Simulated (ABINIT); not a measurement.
# A GW chain in ABINIT: AlP (F-43m)

Wanted: ground state, empty states, screening and self-energy for AlP (F-43m).

Calculated with ABINIT 10.8.3; PBE and many-body steps on it, plane waves.

## 1. The starting structure

The structure is cubic, space group F-43m (No. 216). Conventional cell: a = 5.473 Å, b = 5.473 Å, c = 5.473 Å, α = 90.00°, β = 90.00°, γ = 90.00°. Nearest to Al lie 4 P at 2.37 Å. Nearest to P lie 4 Al at 2.37 Å. Farther neighbours are not listed.

As a file:

```cif
data_structure
_symmetry_space_group_name_H-M 'F-43m'
_symmetry_Int_Tables_number 216
_cell_length_a 5.4730
_cell_length_b 5.4730
_cell_length_c 5.4730
_cell_angle_alpha 90.000
_cell_angle_beta 90.000
_cell_angle_gamma 90.000
_cell_volume 163.93
loop_
_atom_site_label
_atom_site_type_symbol
_atom_site_symmetry_multiplicity
_atom_site_Wyckoff_symbol
_atom_site_fract_x
_atom_site_fract_y
_atom_site_fract_z
_atom_site_occupancy
Al1 Al 4 a 0.00000 0.00000 0.00000 1
P1 P 4 c 0.25000 0.25000 0.25000 1
```

The cell and positions are those that the Materials Project relaxed with its own functionals (PBE, PBE+U or r2SCAN), kept fixed.

## 2. Ground state

This step: ABINIT 10.8.3; DFT, PBE, plane waves, norm-conserving pseudopotentials.

The ground-state density comes first.

File run.abi:

```
acell 3*1.0 Angstrom
rprim 
  -0.000000000000 2.736483713000 2.736483713000
  2.736483713000 -0.000000000000 2.736483713000
  2.736483713000 2.736483713000 -0.000000000000
ntypat 2
znucl 13 15
natom 2
typat 1 2
xred 
  0.000000000000 0.000000000000 0.000000000000
  0.750000000000 0.750000000000 0.750000000000
pp_dirpath "pseudos"
pseudos "Al.upf, P.upf"
ecut 18
ngkpt 6 6 6
nshiftk 1
shiftk 0 0 0
kptopt 1
chksymbreak 0
nband 9
occopt 1
tolvrs 1e-10
nstep 60
prtwf 0
optforces 0
optstress 0
indata_prefix "in"
outdata_prefix "out"
tmpdata_prefix "tmp"
```

Run with:

```
$ OMP_NUM_THREADS=1 mpirun -n 4 abinit run.abi > log
```

Numbers of over 12 decimals in the logs are rounded to 6 here.

The program printed:

```text
.Version 10.8.3 of ABINIT. v10.8.2 released Aug 2026.

 Symmetries : space group F-4 3 m (#216); Bravais cF (face-center cubic)
================================================================================
 Values of the parameters that define the memory need of the present run
     intxc =       0    ionmov =       0      iscf =       7    lmnmax =       6
     lnmax =       6     mgfft =      30  mpssoang =       3    mqgrid =    3001
     natom =       2  nloc_mem =       1    nspden =       1   nspinor =       1
    nsppol =       1      nsym =      24    n1xccc =    2501    ntypat =       2
    occopt =       1   xclevel =       2
-    mband =           9        mffmem =           1         mkmem =           4
       mpw =        1018          nfft =       27000          nkpt =          16
================================================================================
  Rough estimation (10% accuracy) of disk space for files :
================================================================================

--------------------------------------------------------------------------------
------------- Echo of variables that govern the present computation ------------
--------------------------------------------------------------------------------
 -outvars: echo values of preprocessed input variables --------
            acell      1.8897261259E+00  1.8897261259E+00  1.8897261259E+00 Bohr

      chksymbreak           0
             ecut      1.80000000E+01 Hartree
-          fftalg         312

              ixc     -101130
              kpt      0.00000000E+00  0.00000000E+00  0.00000000E+00
                       1.66666667E-01  0.00000000E+00  0.00000000E+00
                       3.33333333E-01  0.00000000E+00  0.00000000E+00
                       5.00000000E-01  0.00000000E+00  0.00000000E+00
                       1.66666667E-01  1.66666667E-01  0.00000000E+00
                       3.33333333E-01  1.66666667E-01  0.00000000E+00
                       5.00000000E-01  1.66666667E-01  0.00000000E+00
                      -3.33333333E-01  1.66666667E-01  0.00000000E+00
                      -1.66666667E-01  1.66666667E-01  0.00000000E+00
   [... 5 further rows ...]
                      -3.33333333E-01  3.33333333E-01  1.66666667E-01
                      -3.33333333E-01  5.00000000E-01  1.66666667E-01
         kptrlatt        6    0    0      0    6    0      0    0    6
          kptrlen      4.38791275E+01
P           mkmem           4
            natom           2
            nband           9
            ngfft          30      30      30
             nkpt          16
            nstep          60
             nsym          24
           ntypat           2
              occ      2.000000  2.000000  2.000000  2.000000  0.000000  0.000000
[...]
optforces           0
        optstress           0
            prtwf           0
            rprim     -0.0000000000E+00  2.7364837130E+00  2.7364837130E+00
[...]
spgroup         216

           tolvrs      1.00000000E-10

             xred      0.0000000000E+00  0.0000000000E+00  0.0000000000E+00
[...]
znucl       13.00000   15.00000

================================================================================

 chkinp: Checking input parameters for consistency.

================================================================================
== DATASET  1 ==================================================================
-   mpi_nproc: 4, omp_nthreads: 1 (-1 if OMP is not activated)

--- !DatasetInfo
iteration_state: {dtset: 1, }
dimensions: {natom: 2, nkpt: 16, mband: 9, nsppol: 1, nspinor: 1, nspden: 1, mpw: 1018, }
cutoff_energies: {ecut:  18.0, pawecutdg:  -1.0, }
electrons: {nelect:   8.00000000E+00, charge:   0.00000000E+00, occopt:   1.00000000E+00, tsmear:   1.00000000E-02, }

 Real(R)+Recip(G) space primitive vectors, cartesian coordinates (Bohr,Bohr^-1):
 R(1)=  0.0000000  5.1712048  5.1712048  G(1)= -0.0966893  0.0966893  0.0966893
 R(2)=  5.1712048  0.0000000  5.1712048  G(2)=  0.0966893 -0.0966893  0.0966893
 R(3)=  5.1712048  5.1712048  0.0000000  G(3)=  0.0966893  0.0966893 -0.0966893
 Unit cell volume ucvol=  2.7657008E+02 bohr^3
 Angles (23,13,12)=  6.00000000E+01  6.00000000E+01  6.00000000E+01 degrees

 getcut: wavevector=  0.0000  0.0000  0.0000  ngfft=  30  30  30
         ecut(hartree)=     18.000   => boxcut(ratio)=   2.15028

--- Pseudopotential description ------------------------------------------------
- Al Generated using ONCVPSP code by D. R. Hamann
- 13.00000   3.00000  171031                  znucl, zion, pspdat
12 -101130 2 -1 1876                          pspcod,pspxc,lmax,lloc,mmax
     nproj     2     2     2
  pspatm : epsatm=    4.08140545
         --- l  ekb(1:nproj) -->
[...]
pspatm: atomic psp has been read  and splines computed

- P Generated using ONCVPSP code by D. R. Hamann
- 15.00000   5.00000  171031                  znucl, zion, pspdat
12 -101130 2 -1 1298                          pspcod,pspxc,lmax,lloc,mmax
     nproj     2     2     2
  pspatm : epsatm=    8.05910421
         --- l  ekb(1:nproj) -->
[...]
2   -3.154982   -0.827415
 pspatm: atomic psp has been read  and splines computed

   9.71240773E+01                                ecore*ucvol(ha*bohr**3)
--------------------------------------------------------------------------------

_setup2: Arith. and geom. avg. npw (full set) are    1007.847    1007.817

================================================================================

--- !BeginCycle
iteration_state: {dtset: 1, }
solver: {iscf: 7, nstep: 60, nline: 4, wfoptalg: 0, }
tolerances: {tolvrs: 1.00E-10, }

     iter   Etot(hartree)      deltaE(h)  residm     vres2
 ETOT  1  -9.271595    -9.272E+00 2.919E-02 3.310E+01
 ETOT  2  -9.287812    -1.622E-02 1.366E-03 1.595E+00
 ETOT  3  -9.288314    -5.019E-04 4.951E-04 1.189E-02
 ETOT  4  -9.288316    -1.892E-06 6.503E-05 9.839E-04
 ETOT  5  -9.288316    -1.088E-07 3.692E-05 4.285E-05
 ETOT  6  -9.288316    -3.505E-09 8.084E-05 2.728E-07
 ETOT  7  -9.288316    -2.051E-11 1.120E-05 4.872E-09
 ETOT  8  -9.288316    -3.801E-13 9.513E-05 2.872E-10
 ETOT  9  -9.288316     3.553E-15 1.164E-05 5.557E-12

 At SCF step    9       vres2   =  5.56E-12 < tolvrs=  1.00E-10 =>converged.

--- !ResultsGS
iteration_state: {dtset: 1, }
comment   : Summary of ground state results
lattice_vectors:
- [ -0.0000000,   5.1712048,   5.1712048, ]
- [  5.1712048,  -0.0000000,   5.1712048, ]
- [  5.1712048,   5.1712048,  -0.0000000, ]
lattice_lengths: [   7.31319,    7.31319,    7.31319, ]
lattice_angles: [ 60.000,  60.000,  60.000, ] # degrees, (23, 13, 12)
lattice_volume:   2.7657008E+02
convergence: {deltae:  3.553E-15, res2:  5.557E-12, residm:  1.164E-05, diffor:  0.000E+00, }
etotal    :  -9.28831606E+00
entropy   :   0.00000000E+00
fermie    :   1.38700352E-01
cartesian_stress_tensor: null
pressure_GPa: null
xred      :
- [  0.0000E+00,   0.0000E+00,   0.0000E+00, Al]
- [  7.5000E-01,   7.5000E-01,   7.5000E-01,  P]
cartesian_forces: null
force_length_stats: {min: null, max: null, mean: null, }

 Integrated electronic density in atomic spheres:
 ------------------------------------------------
 Atom  Sphere_radius  Integrated_density
    1        2.00000          0.92277139
    2        2.00000          2.87110995
================================================================================

 ----iterations are completed or convergence reached----

 Mean square residual over all n,k,spin=   13.520E-08; max=  11.636E-06
 reduced coordinates (array xred) for    2 atoms
       0.000000000000      0.000000000000      0.000000000000
       0.750000000000      0.750000000000      0.750000000000
 rms dE/dt=  0.0000E+00; max dE/dt=  0.0000E+00; dE/dt below (all hartree)
    1       0.000000000000      0.000000000000      0.000000000000
    2       0.000000000000      0.000000000000      0.000000000000

 cartesian coordinates (angstrom) at end:
    1      0.000000     0.000000     0.000000
    2      4.104726     4.104726     4.104726
 length scales=  1.889726125908  1.889726125908  1.889726125908 bohr
              =  1.000000000000  1.000000000000  1.000000000000 angstroms
 prteigrs : about to open file out_EIG
 Fermi (or HOMO) energy (hartree) =   0.13870   Average Vxc (hartree)=  -0.33197
 Eigenvalues (hartree) for nkpt=  16  k points:
 kpt#   1, nband=  9, wtk=  0.00463, kpt=  0.0000  0.0000  0.0000 (reduced coord)
  -0.28277    0.13870    0.13870    0.13870    0.25714    0.30584    0.30584    0.30584
   0.46234
 prteigrs : prtvol=0 or 1, do not print more k-points.

--- !EnergyTerms
iteration_state     : {dtset: 1, }
comment             : Components of total free energy in Hartree
kinetic             :  3.38843243021804E+00
hartree             :  9.28254926937726E-01
xc                  : -3.14767749432596E+00
Ewald energy        : -8.69929725170264E+00
psp_core            :  3.51173475061541E-01
local_psp           : -3.51365468136577E+00
non_local_psp       :  1.40445253810723E+00
total_energy        : -9.28831605706985E+00
total_energy_eV     : -2.52747955803675E+02
band_energy         : -1.92329698213352E-01

== END DATASET(S) ==============================================================
================================================================================

 -outvars: echo values of variables after computation  --------
           etotal     -9.2883160571E+00
            nband           9
             nkpt          16
          spgroup         216
 [... the other variables as echoed above ...]

 Calculation completed.
```

The job ended after 5.1 s (4 MPI ranks of Intel Xeon Platinum 8259CL at 2.50GHz (Skylake/Cascade Lake), shared host; peak memory 0.26 GiB; 19 s of CPU time).

Numbers from this step:

- total energy: -252.7480 eV
- gap: 1.588 eV
- k of the valence top: 0, 0, 0
- k of the conduction bottom: 0.5, 0.5, 0
- least direct gap: 3.223 eV

The gap is indirect, with the least direct gap 1.64 eV higher.

(Part 1 of 3 ends here.)

[Paths, hosts, dates, memory and timing lines, banners, echoed tables and standing remarks are left out of the program output.]

[Logs are printed without paths, hosts, clocks, repeated set-up lines and the standing remarks that a program may print on its own settings, such as how far it seeks lower states.]

[Runs of the session that timed out or met a known fault of the program may be left out.]

[Hosts, paths, dates, database ids (printed as entryN), source tags and the programs' standing remarks are cut or masked in the printed files.]

[G0W0 gaps are taken among the corrected bands and points alone; a level outside them can change the order at an edge.]

[Where the unnamed code stands beside ABINIT at settings called matched, ABINIT's density can come from a denser mesh and the files from another edition; pairs whose starting gaps differed by over 0.03 eV were left out, so agreement reads better than it is.]
